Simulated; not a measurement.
**Na_i (void) (0) in a 80-atom cell of Al2O3 (R-3c)**

Aim: the structure, spin and electronic states of Na_i (void) in Al2O3 (R-3c) with charge 0. The model is a cell of 80 host atoms with 1 Na put in.

Method: plane-wave PAW DFT, PBEsol; relaxation and single points of a defect supercell.

## 1. Starting point

The cell holds 81 atoms: 32 Al, 48 O and 1 Na. Its edges and angles: a = 10.278 Å, b = 10.278 Å, c = 10.278 Å, α = 55.3°, β = 55.3°, γ = 55.3°. It derives from Al2O3 (space group R-3c). Nearest the centre at fractional (0.495, 0.496, 0.009): Na81 at 0.00 Å, Al63 at 1.93 Å, Al12 at 1.93 Å, O47 at 1.93 Å, O10 at 1.93 Å, O59 at 1.98 Å, O28 at 1.98 Å, O75 at 2.04 Å.

Structure file:

```xyz
81
Lattice="4.7733 2.7559 8.6752 -4.7733 2.7559 8.6752 0.0000 -5.5117 8.6752" Properties=species:S:1:pos:R:3 pbc="T T T"
Al    0.0000    0.0000    8.4317
Al    0.0000    0.0000   11.0876
Al    0.0000    0.0000    1.9253
Al    0.0000    0.0000    4.5811
O     0.9268   -1.3779    5.4220
O     1.6567    0.1137    7.5908
O    -1.6567   -0.1137    5.4220
O     0.7299    1.4916    5.4220
O    -0.7299   -1.4916    7.5908
O    -0.9268    1.3779    7.5908
Al    0.0000   -2.7559   12.7694
Al    0.0000   -2.7559   15.4252
Al    0.0000   -2.7559    6.2629
Al    0.0000   -2.7559    8.9188
O     0.9268   -4.1338    9.7597
O     1.6567   -2.6422   11.9285
O    -1.6567   -2.8696    9.7597
O     0.7299   -1.2642    9.7597
O    -0.7299   -4.2475   11.9285
O    -0.9268   -1.3779   11.9285
Al   -2.3867    1.3779   12.7694
Al   -2.3867    1.3779   15.4252
Al   -2.3867    1.3779    6.2629
Al   -2.3867    1.3779    8.9188
O    -1.4598    0.0000    9.7597
O    -0.7299    1.4916   11.9285
O    -4.0434    1.2642    9.7597
O    -1.6567    2.8696    9.7597
O    -3.1166   -0.1137   11.9285
O    -3.3135    2.7559   11.9285
Al   -2.3867   -1.3779   17.1070
Al   -2.3867   -1.3779   19.7628
Al   -2.3867   -1.3779   10.6005
Al   -2.3867   -1.3779   13.2564
O    -1.4598   -2.7559   14.0973
O    -0.7299   -1.2642   16.2661
O    -4.0434   -1.4916   14.0973
O    -1.6567    0.1137   14.0973
O    -3.1166   -2.8696   16.2661
O    -3.3135    0.0000   16.2661
Al    2.3867    1.3779   12.7694
Al    2.3867    1.3779   15.4252
Al    2.3867    1.3779    6.2629
Al    2.3867    1.3779    8.9188
O     3.3135    0.0000    9.7597
O     4.0434    1.4916   11.9285
O     0.7299    1.2642    9.7597
O     3.1166    2.8696    9.7597
O     1.6567   -0.1137   11.9285
O     1.4598    2.7559   11.9285
Al    2.3867   -1.3779   17.1070
Al    2.3867   -1.3779   19.7628
Al    2.3867   -1.3779   10.6005
Al    2.3867   -1.3779   13.2564
O     3.3135   -2.7559   14.0973
O     4.0434   -1.2642   16.2661
O     0.7299   -1.4916   14.0973
O     3.1166    0.1137   14.0973
O     1.6567   -2.8696   16.2661
O     1.4598    0.0000   16.2661
Al    0.0000    2.7559   17.1070
Al    0.0000    2.7559   19.7628
Al    0.0000    2.7559   10.6005
Al    0.0000    2.7559   13.2564
O     0.9268    1.3779   14.0973
O     1.6567    2.8696   16.2661
O    -1.6567    2.6422   14.0973
O     0.7299    4.2475   14.0973
O    -0.7299    1.2642   16.2661
O    -0.9268    4.1338   16.2661
Al    0.0000    0.0000   21.4446
Al    0.0000    0.0000   24.1004
Al    0.0000    0.0000   14.9382
Al    0.0000    0.0000   17.5940
O     0.9268   -1.3779   18.4349
O     1.6567    0.1137   20.6037
O    -1.6567   -0.1137   18.4349
O     0.7299    1.4916   18.4349
O    -0.7299   -1.4916   20.6037
O    -0.9268    1.3779   20.6037
Na   -0.0052    2.6795    8.6753
```

The host's dielectric constants go in as inputs: (3.29, 3.29, 3.26) for the electrons alone, (9.66, 9.66, 11.75) with the ions, from a response run on this crystal (DFPT, PBEsol) at that run's own cell.

The cell's shortest repeat is 9.5 Å.

Spin is on, and the cell's moment is fixed at 1 μB.

## 2. Relaxing the atoms, PBEsol

Each atom starts 0.05 Å or so off its site in a random direction. Forces are taken at one point at (¼, ¼, ¼). The electron count is odd, so at least one spin is unpaired; this run locks the moment at 1 μB.

Contents of q0_M1.relax/input.yaml:

```yaml
crystal:
  lattice:
    - [2.38665266, 1.37793456, 4.33762254]
    - [-2.38665266, 1.37793456, 4.33762254]
    - [0.0, -2.75586912, 4.33762254]
  atoms:
    - { symbol: Al, position: [0.6479532, 0.6479532, 0.6479532] }
    - { symbol: Al, position: [0.8520468, 0.8520468, 0.8520468] }
    - { symbol: Al, position: [0.1479532, 0.1479532, 0.1479532] }
    - { symbol: Al, position: [0.3520468, 0.3520468, 0.3520468] }
    - { symbol: O, position: [0.44416831, 0.05583169, 0.75] }
    - { symbol: O, position: [0.94416831, 0.25, 0.55583169] }
    - { symbol: O, position: [0.05583169, 0.75, 0.44416831] }
    - { symbol: O, position: [0.75, 0.44416831, 0.05583169] }
    - { symbol: O, position: [0.25, 0.55583169, 0.94416831] }
    - { symbol: O, position: [0.55583169, 0.94416831, 0.25] }
  supercell: [2, 2, 2]
  defects:
    - { interstitial: { symbol: Na, position: [0.494839, 0.495925, 0.009237] } }
basis:
  ecutwfc: 420
  xc_grid: 2
hamiltonian:
  xc: pbesol
  pseudopotentials: { kind: paw, paw: { folder: soft_1 }, xc_functional: pbe }
kpoints:
  mp_grid: { grid: [1, 1, 1], shift: [0.25, 0.25, 0.25] }
magnetization:
  spin_polarized: true
  initial_magnetization: 1
  spin_locking: { lock_magnetization: hard }
scf:
  occupations: { method: fixed }
  max_iter: 100
output:
  forces: true
  charged_corrections: { epsilon: [3.29, 3.29, 3.26], static_epsilon: [9.66, 9.66, 11.75] }
relax:
  f_tol: 0.02
  max_steps: 80
  random_displacement: { amplitude: 0.05, seed: 772 }
checkpoint:
  write: "../q0_M1.relax.run"
  compress: false
  write_wavefunctions: true
  write_every: 100000
```

Launch:

```
$ dft run input.yaml --threads 4 --pin off --max-ram 7536MiB --backend cpu --events-out ev --progress --plain --runs-dir out
```

Numbers of over 12 decimals in the logs are rounded to 6 here.

Log:

```text
[... repeated set-up lines and file paths are left out, and long positions are rounded to six places ...]
Engine: dft, aarch64-unknown-linux-gnu
Pseudopotentials: kind: paw
Pseudopotential: Al, paw, valence charge 3, recommended cutoff 420 eV (normal), soft_1/Al.paw
Pseudopotential: O, paw, valence charge 6, recommended cutoff 420 eV (normal), soft_1/O.paw
Pseudopotential: Na, paw, valence charge 9, recommended cutoff 420 eV (normal), soft_1/Na.paw
Functional definition: PBEsol
  exchange = pbesol_x
  correlation = pbesol_c
Crystal: 81 atoms, lattice volume = 684.717 Å³
Basis set: ecut = 420 eV, 13355 PW (Γ), exchange–correlation on 144×144×144 points (8 copies of the dense FFT grid, shifted against one another)
Bands: 278, of which v1, the nominal top of the filled ones, is band 197 counted from 1 (196 counted from 0)
Symmetry: 1 space group operations
k-points: 1
Non-local potential: Al, projectors of the file, l = 0: 2, l = 1: 2, l = 2: 1
Non-local potential: O, projectors of the file, l = 0: 2, l = 1: 2, l = 2: 1
Non-local potential: Na, projectors of the file, l = 0: 3, l = 1: 2, l = 2: 1
PAW form: soft (Blöchl's): semilocal exchange-correlation on the pseudo side does not see the compensation charge
PAW frozen core: Al, regenerated for the run's functional, and the local potential with it (the file was generated under x = pbe(κ = 0.804, μ = 0.219515), c = pbe(β = 0.066725))
PAW frozen core: O, regenerated for the run's functional, and the local potential with it (the file was generated under x = pbe(κ = 0.804, μ = 0.219515), c = pbe(β = 0.066725))
PAW frozen core: Na, regenerated for the run's functional, and the local potential with it (the file was generated under x = pbe(κ = 0.804, μ = 0.219515), c = pbe(β = 0.066725))
PAW one-centre angular grid: Al, 110 points (default); XC on 64 Gauss nodes
PAW one-centre angular grid: O, 110 points (default); XC on 64 Gauss nodes
PAW one-centre angular grid: Na, 110 points (default); XC on 64 Gauss nodes
Initial density: superposition of atomic densities (chi_scale 0.1, normalization cell, long waves kept (reshape's long-wave potential 0.38 eV rms))
Starting moments: Σ|m| = 1 μB on 81 of 81 sites
Initial wavefunctions: pseudopotential atomic-orbital guess
Functional: x = pbesol(κ = 0.804, μ = 0.123457), c = pbesol(β = 0.046)
SCF iter   1: F=—  HF=-45325.673450 eV  |F-HF|=—  |Δ(HF+E_count)|=         —  Δρ=5.93e-2 (↑5.91e-2 ↓5.93e-2)  dr2=9.79e1  dr2_m=2.85e-2  M=1.000 μB ∫|m|=1.002 μB  β_m=0.30  ethr=3.10e-3  ⟨swp⟩=5.0  Hψ=1712  notcnv=0  defer=156
preconditioner: auto → Resta (q_TF=auto, 2.487 Å⁻¹)  ε∞=3.3  [insulator: Δε(μ)=1.243 eV  Ē_g=18.269 eV  n_scr=174 (ndim 8)  ℏωp=27.8 eV  f_vac=0.000  ε∞_Penn≈3.3]
spin=Collinear: Resta preconditioning applied to the charge; magnetization (m = ρ↑ − ρ↓) channel mixes plain (no charge-response kernel on spin).
SCF iter   2: F=—  HF=-45304.665374 eV  |F-HF|=—  |Δ(HF+E_count)|=    2.10e1  Δρ=2.98e-2 (↑2.92e-2 ↓2.98e-2)  dr2=2.71e1  dr2_m=3.04e-3  M=1.000 μB ∫|m|=1.005 μB  β_m=0.44  ethr=3.10e-3  ⟨swp⟩=3.0  Hψ=980  notcnv=0  defer=158
SCF iter   3: F=—  HF=-45296.955617 eV  |F-HF|=—  |Δ(HF+E_count)|=    7.71e0  Δρ=1.19e-2 (↑1.16e-2 ↓1.19e-2)  dr2=2.35e0  dr2_m=1.41e-3  M=1.000 μB ∫|m|=1.013 μB  β_m=0.67  ethr=3.10e-3  ⟨swp⟩=3.0  Hψ=1391  notcnv=0  defer=158
SCF iter   4: F=—  HF=-45296.411212 eV  |F-HF|=—  |Δ(HF+E_count)|=   5.44e-1  Δρ=1.66e-3 (↑1.66e-3 ↓1.63e-3)  dr2=3.97e-2  dr2_m=1.68e-4  M=1.000 μB ∫|m|=1.020 μB  β_m=0.72  ethr=5.99e-4  ⟨swp⟩=3.5  Hψ=709  notcnv=0  defer=159
SCF iter   5: F=—  HF=-45296.413719 eV  |F-HF|=—  |Δ(HF+E_count)|=   2.51e-3  Δρ=4.77e-4 (↑4.76e-4 ↓4.77e-4)  dr2=3.96e-3  dr2_m=1.71e-5  M=1.000 μB ∫|m|=1.021 μB  β_m=0.72  ethr=1.01e-5  ⟨swp⟩=3.5  Hψ=970  notcnv=0  defer=159
SCF iter   6: F=—  HF=-45296.414686 eV  |F-HF|=—  |Δ(HF+E_count)|=   9.67e-4  Δρ=1.93e-4 (↑1.93e-4 ↓1.89e-4)  dr2=6.29e-4  dr2_m=2.35e-6  M=1.000 μB ∫|m|=1.021 μB  β_m=0.69  ethr=1.01e-6  ⟨swp⟩=2.0  Hψ=796  notcnv=0  defer=159
SCF iter   7: F=—  HF=-45296.414742 eV  |F-HF|=—  |Δ(HF+E_count)|=   5.66e-5  Δρ=4.18e-5 (↑3.99e-5 ↓4.18e-5)  dr2=4.02e-5  dr2_m=4.69e-7  M=1.000 μB ∫|m|=1.021 μB  β_m=0.83  ethr=1.60e-7  ⟨swp⟩=2.0  Hψ=796  notcnv=0  defer=159
SCF iter   8: F=-45296.414765 eV  HF=-45296.414767 eV  |F-HF|=1.98e-6  |Δ(HF+E_count)|=   2.48e-5  Δρ=1.62e-5 (↑1.59e-5 ↓1.62e-5)  dr2=5.86e-6  dr2_m=1.53e-8  M=1.000 μB ∫|m|=1.021 μB  ethr=2.54e-9  ⟨swp⟩=3.5  Hψ=1351  notcnv=0
SCF 1 converged in 8 iterations: F = -45296.414765 eV  dr2 = 5.86e-6
  greatest PAW one-centre occupation: 1.012 electrons in one spin orbital (limit 2), on the Na atom at site 80 (counted from 0), in its partial waves of l = 1
relax step   1: F+E_penalty+E_count = -45296.41476516 eV  Δ(F+E_penalty+E_count) = +0.000e0 eV  max|allowed force component| = 6.168e0 eV/Å  Δτ_max = 0.0000 Å  (8 SCF iters, dr2 threshold 1.00e-5 eV, accepted)
[... the SCF cycles and remarks between the steps are left out from here to the last step ...]
relax step   2: F+E_penalty+E_count = -45298.62532325 eV  Δ(F+E_penalty+E_count) = -2.211e0 eV  max|allowed force component| = 3.588e0 eV/Å  Δτ_max = 0.0948 Å  (5 SCF iters, dr2 threshold 1.00e-4 eV, accepted)
relax step   3: F+E_penalty+E_count = -45300.18100824 eV  Δ(F+E_penalty+E_count) = -1.556e0 eV  max|allowed force component| = 4.195e-1 eV/Å  Δτ_max = 0.1548 Å  (6 SCF iters, dr2 threshold 1.00e-4 eV, accepted)
relax step   4: F+E_penalty+E_count = -45300.21949564 eV  Δ(F+E_penalty+E_count) = -3.849e-2 eV  max|allowed force component| = 1.413e-2 eV/Å  Δτ_max = 0.0300 Å  (5 SCF iters, dr2 threshold 1.10e-5 eV, accepted)
iter 1 solved again at ethr=3.68e-10 eV; its pass at ethr=3.10e-3 eV (dr2=1.45e-6 eV) is discarded
SCF iter   1: F=—  HF=-45300.219496 eV  |F-HF|=—  |Δ(HF+E_count)|=         —  Δρ=8.31e-6 (↑8.29e-6 ↓8.31e-6)  dr2=1.44e-6  dr2_m=1.35e-9  M=1.000 μB ∫|m|=1.019 μB  β_m=0.30  ethr=3.68e-10  ⟨swp⟩=1.0  Hψ=1262  notcnv=0  defer=157
SCF iter   2: F=—  HF=-45300.219496 eV  |F-HF|=—  |Δ(HF+E_count)|=   1.50e-7  Δρ=4.83e-6 (↑4.74e-6 ↓4.83e-6)  dr2=5.38e-7  dr2_m=8.28e-10  M=1.000 μB ∫|m|=1.019 μB  β_m=0.48  ethr=3.67e-10  ⟨swp⟩=2.0  Hψ=751  notcnv=0  defer=157
SCF iter   3: F=-45300.219496 eV  HF=-45300.219496 eV  |F-HF|=2.31e-9  |Δ(HF+E_count)|=   1.19e-8  Δρ=1.93e-6 (↑1.85e-6 ↓1.93e-6)  dr2=9.49e-8  dr2_m=1.76e-10  M=1.000 μB ∫|m|=1.019 μB  ethr=2.54e-11  ⟨swp⟩=2.0  Hψ=1409  notcnv=0
SCF 5 converged in 3 iterations: F = -45300.219496 eV  dr2 = 9.49e-8
relax step   5: F+E_penalty+E_count = -45300.21949614 eV  Δ(F+E_penalty+E_count) = -4.971e-7 eV  max|allowed force component| = 1.409e-2 eV/Å  Δτ_max = 0.0000 Å  (3 SCF iters, accepted)
NSCF: frozen V_eff on 1 k-points
the band table was solved once a step of the walk had ended and its energy, with any forces and stress, was formed, with the checks that follow a solve (2874 applications of the Hamiltonian). They found nothing against the state; [...]
SCF converged after 3 iterations
Magnetization: 1.0000 μB (197.0000 up, 196.0000 down)
Absolute magnetization: 1.0196 μB (∫|ρ↑−ρ↓|, with the PAW one-centre terms)
Spin contamination: 0.0001 ħ² per cell (⟨S²⟩ above its minimum at these occupations)
Per-site moments (μB) at R_I (Å): [(0.00491765, 0.756217), (0.00371015, 0.763058), (0.00402447, 0.762968), [... 78 left out ...]
Free energy (F): -45300.219496 eV
Harris-Foulkes:  -45300.219496 eV  (|F-HF|=2.31e-9)
Internal energy: -45300.219496 eV  (E = F + TS)
E sigma→0 (E₀):  -45300.219496 eV
Fermi energy:    13.965397 (↑ 13.965397, ↓ 7.645427) eV
--- Per-component energies (eV) ---
  E_band       = 373.479846
  E_kinetic    = 9232.528517
  E_local      = -17109.439425  (includes V_loc(G=0)·N_el)
  E_nonlocal   = 3112.591315
  E_hartree    = 6468.734790
  E_xc         = -4726.794394
  E_vxc        = -5475.093546  (∫ρ·V_xc dr)
  E_paw        = -22463.997935  (= ΣΔE_a)
  E_vpaw       = -2324.612513  (= ΣTr[D̂ρ^β])
  E_aug_tail   = 0.038215  (compensation charges beyond the density's cutoff)
  E_ewald      = -19816.241542
  E_core_change = 2.360964  (= ΣΔE_core)
  E_smearing   = -0.000000  (= −TS)
  E_closure    = 0.000000  (closes the sum)
  Σ components = -45300.219496   (vs F -45300.219496, Δ=0.00e0)
--- Forces (eV/Å), atoms counted from 1 ---
  atom   1  Al    -0.00230808     0.00671290    -0.00288462
  atom   2  Al     0.00385289    -0.00177508    -0.00127959
  [... 7 atoms left out ...]
  atom  10  O     -0.00197176    -0.00667811    -0.00755750
  [... 1 atom left out ...]
  atom  12  Al    -0.00103046     0.00413312     0.01408838
  [... 15 atoms left out ...]
  atom  28  O     -0.00410898    -0.00407888     0.00956299
  [... 7 atoms left out ...]
  atom  36  O     -0.00603503     0.00284888    -0.01206798
  [... 10 atoms left out ...]
  atom  47  O      0.00687868    -0.00063266     0.00993187
  [... 11 atoms left out ...]
  atom  59  O      0.00441759     0.00409359    -0.00966219
  [... 3 atoms left out ...]
  atom  63  Al    -0.00106965    -0.00106716    -0.01273306
  [... 11 atoms left out ...]
  atom  75  O      0.00084396     0.00909996     0.01033558
  [... 5 atoms left out ...]
  atom  81  Na     0.00518011    -0.00478819     0.00227569
  max |Σ_I F_I| component: 5.07e-5 eV/Å
--- Band table (eV) ---
  k-point 0 ↑: bands = ["-40.7513", "-13.4422", "-13.0768", "-13.0766", [... 270 left out ...] "20.8060", "20.8064", "20.8236", "20.8588"]
  k-point 0 ↓: bands = ["-40.7492", "-13.4367", "-13.0734", "-13.0732", [... 270 left out ...] "20.8435", "20.8438", "20.8631", "20.8921"]
--- Relaxed structure (5 steps of the walk, 5 accepted, 0 SCFs on fresh bases) ---
  F+E_penalty+E_count = -45300.21949614 eV   max|allowed force component| = 1.409e-2 eV/Å
  atoms:
    - { symbol: Al, position: [0.319718, 0.321694, 0.328475] }
    - { symbol: Al, position: [0.428286, 0.424288, 0.425992] }
    [... 7 atoms left out ...]
    - { symbol: O, position: [0.276296, 0.464371, 0.124718] }
    [... 1 atom left out ...]
    - { symbol: Al, position: [0.415099, 0.414476, 0.914889] }
    [... 15 atoms left out ...]
    - { symbol: O, position: [0.375688, 0.723923, 0.035427] }
    [... 7 atoms left out ...]
    - { symbol: O, position: [0.465012, 0.624464, 0.775960] }
    [... 10 atoms left out ...]
    - { symbol: O, position: [0.535667, 0.375160, 0.224163] }
    [... 11 atoms left out ...]
    - { symbol: O, position: [0.625010, 0.275688, 0.964753] }
    [... 3 atoms left out ...]
    - { symbol: Al, position: [0.585610, 0.585044, 0.085305] }
    [... 11 atoms left out ...]
    - { symbol: O, position: [0.724423, 0.535152, 0.875456] }
    [... 5 atoms left out ...]
    - { symbol: Na, position: [0.500310, 0.499883, 9.478756063607818e-6] }
```

It took 92 s on 4 threads of Arm Neoverse V1, shared host; peak memory 2.3 GiB; 5.7 min of CPU time.

Step by step:

| step | energy less that of the first step (eV) | largest force component (eV/Å) |
| --- | --- | --- |
| 1 | 0.0000 | 6.1675 |
| 2 | -2.2106 | 3.5877 |
| 3 | -3.7662 | 0.4195 |
| 4 | -3.8047 | 0.0141 |
| 5 | -3.8047 | 0.0141 |

The atoms that moved most (Å, from the sites as typed, ahead of the random displacement, the mean shift of all atoms taken out):

| atom | dx | dy | dz | length |
| --- | --- | --- | --- | --- |
| Al12 | 0.000 | -0.001 | -0.294 | 0.294 |
| Al63 | 0.000 | -0.001 | 0.293 | 0.293 |
| Al11 | 0.000 | -0.001 | -0.146 | 0.146 |
| Al64 | 0.000 | -0.001 | 0.146 | 0.146 |
| O10 | 0.026 | -0.025 | -0.085 | 0.093 |
| O28 | -0.008 | -0.035 | 0.085 | 0.092 |
| O36 | -0.034 | -0.011 | -0.085 | 0.092 |
| O75 | -0.026 | 0.023 | 0.085 | 0.092 |

The largest force component ends at 0.0141 eV/Å, within the tolerance of 0.02 eV/Å. The energy fell by 3.80 eV, counted from the randomly displaced start.

Neighbours of Na81 at the end:

```csv
atom,distance (Å)
O36,2.035
O28,2.036
O75,2.036
O10,2.036
O59,2.036
O47,2.036
Al12,2.219
Al63,2.219
```

(Part 1 of 2 ends here.)

[Logs are printed without paths, hosts, clocks, repeated set-up lines and the standing remarks that a program may print on its own settings, such as how far it seeks lower states.]

[Hosts, paths, dates, database ids (printed as entryN), source tags and the programs' standing remarks are cut or masked in the printed files.]

[A defect's name tells the site on which it was built; relaxed atoms can leave that site.]

[For some hosts the program warned that the k-mesh of the response run may be too coarse for force constants and the static dielectric constant; such warnings are not shown here.]
